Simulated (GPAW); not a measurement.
BaTe (Fm-3m), treated twice.

The database entry behind the starting cell differs from later determinations by our own check (about 0.2 % short), so it need not match the best structure at ambient conditions.

The structure is cubic, space group Fm-3m (No. 225). The conventional cell has a = 6.986 Å, b = 6.986 Å, c = 6.986 Å, α = 90.00°, β = 90.00°, γ = 90.00°. Nearest to Ba lie 6 Te at 3.49 Å. Te has 6 Ba at 3.49 Å nearest. Farther neighbours and most contacts between anions are not listed.

```
Ba Te
1.0
     0.00000    3.49300    3.49300
     3.49300    0.00000    3.49300
     3.49300    3.49300    0.00000
Ba Te
1 1
Direct
  0.00000 0.00000 0.00000
  0.50000 0.50000 0.50000
```

The cell and positions come from the Crystallography Open Database and are kept as given unless a step says otherwise. Spin-orbit coupling is left out unless a run names it.

The first (GPAW, G0W0 on PBE, PAW, 4×4×4 mesh, 182 bands, screening to 96 eV, Godby-Needs plasmon pole) moved the gap on the mesh from 1.53 eV to 2.45 eV.

What gap does the second give (GPAW, one-shot Hartree-Fock on PBE, PAW, 4×4×4 mesh, static)?

7.19 eV, that is +4.75 eV from the first. Without screening, exchange opens the gap far too much.

Measured cost of this study's runs, whether or not they are used above (GPAW, BaTe, 2 atoms, cutoff 450 eV), all on 4 MPI ranks of Arm Neoverse V1, shared host:

| run | level | k-mesh | bands | screening cutoff | frequencies | wall time |
| --- | --- | --- | --- | --- | --- | --- |
| SCF | PBE | 6×6×6 | – | – | – | 5.8 s |
| states at fixed density | PBE | 4×4×4 | 401 | – | – | 18 s |
| G0W0 | PBE | 4×4×4 | 182 | 96 eV | plasmon pole | 52 s |
| hybrid levels | Hartree-Fock on PBE | 4×4×4 | – | – | – | 3.8 s |

Each time is that of one step. Some steps read the files of earlier runs, which need not all be listed here.

[Paths, hosts, dates, memory and timing lines, banners, echoed tables and standing remarks are left out of the program output.]

[Logs are printed without paths, hosts, clocks, repeated set-up lines and the standing remarks that a program may print on its own settings, such as how far it seeks lower states.]

[Runs of the session that timed out or met a known fault of the program may be left out.]

[Hosts, paths, dates, database ids (printed as entryN), source tags and the programs' standing remarks are cut or masked in the printed files.]
